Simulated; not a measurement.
LaSe (Fm-3m): from the cell to its phonons. The structure is cubic, space group Fm-3m (No. 225). Conventional cell: a = 6.019 Å, b = 6.019 Å, c = 6.019 Å, α = 90.00°, β = 90.00°, γ = 90.00°. La has 6 Se at 3.01 Å nearest. Nearest to Se lie 6 La at 3.01 Å. Farther neighbours and most contacts between anions are not listed. The calculation used DFT PBEsol, scalar-relativistic, plane waves, PAW; PAW set soft_1, with cutoff 420 eV, 12×12×12 k-mesh, 4×4×4 q-mesh, Methfessel-Paxton occupations, smearing width 0.2 eV, PAW set soft 1 in one of its runs. The space group after relaxation (within 0.01 Å) is Fm-3m, the volume per atom is 27.3 Å³ and the electronic character is no gap on this mesh. The highest optical mode at the zone centre (no LO-TO term) is 188 cm⁻¹. The lowest optical zone-centre mode is 188 cm⁻¹ and the lowest mode on the q mesh (acoustic modes at Γ apart) is 43.6 cm⁻¹. The highest frequency on the path or at a solved wavevector is 188 cm⁻¹. The zero-point energy per atom is 23.4 meV. The heat capacity at 300 K is 24.1 J/(mol atoms K) and the vibrational entropy at 300 K is 40.0 J/(mol atoms K). The Debye temperature (second moment) is 249 K and the imaginary modes on the 4×4×4 q mesh are none. It took 4 runs, 6.3 min in all on 4 threads of Arm Neoverse V2, shared host (the runs of this entry). The structure is a minimum as far as tested: no mode is imaginary at the 8 irreducible wavevectors of the 4×4×4 mesh, and the softest away from the acoustic zeros lies at 44 cm⁻¹. The optical modes at Γ form one degenerate level at 188 cm⁻¹. With no gap, or one that is small against the smearing, the frequencies hang on the k mesh and the smearing, most of all near Kohn anomalies. The phonon runs are without spin polarisation, although the cell has an odd electron count. Spin-orbit coupling is left out, which can matter for the heavy elements here. The PAW files were made for PBE and serve the other functionals too. These are harmonic frequencies at zero temperature: anharmonic shifts, linewidths and thermal expansion are left out.

```
La Se
1.0
     0.00000    3.00929    3.00929
     3.00929    0.00000    3.00929
     3.00929    3.00929    0.00000
La Se
1 1
Direct
  0.00000 0.00000 0.00000
  0.50000 0.50000 0.50000
```

[Logs are printed without paths, hosts, clocks, repeated set-up lines and the standing remarks that a program may print on its own settings, such as how far it seeks lower states.]

[Hosts, paths, dates, database ids (printed as entryN), source tags and the programs' standing remarks are cut or masked in the printed files.]
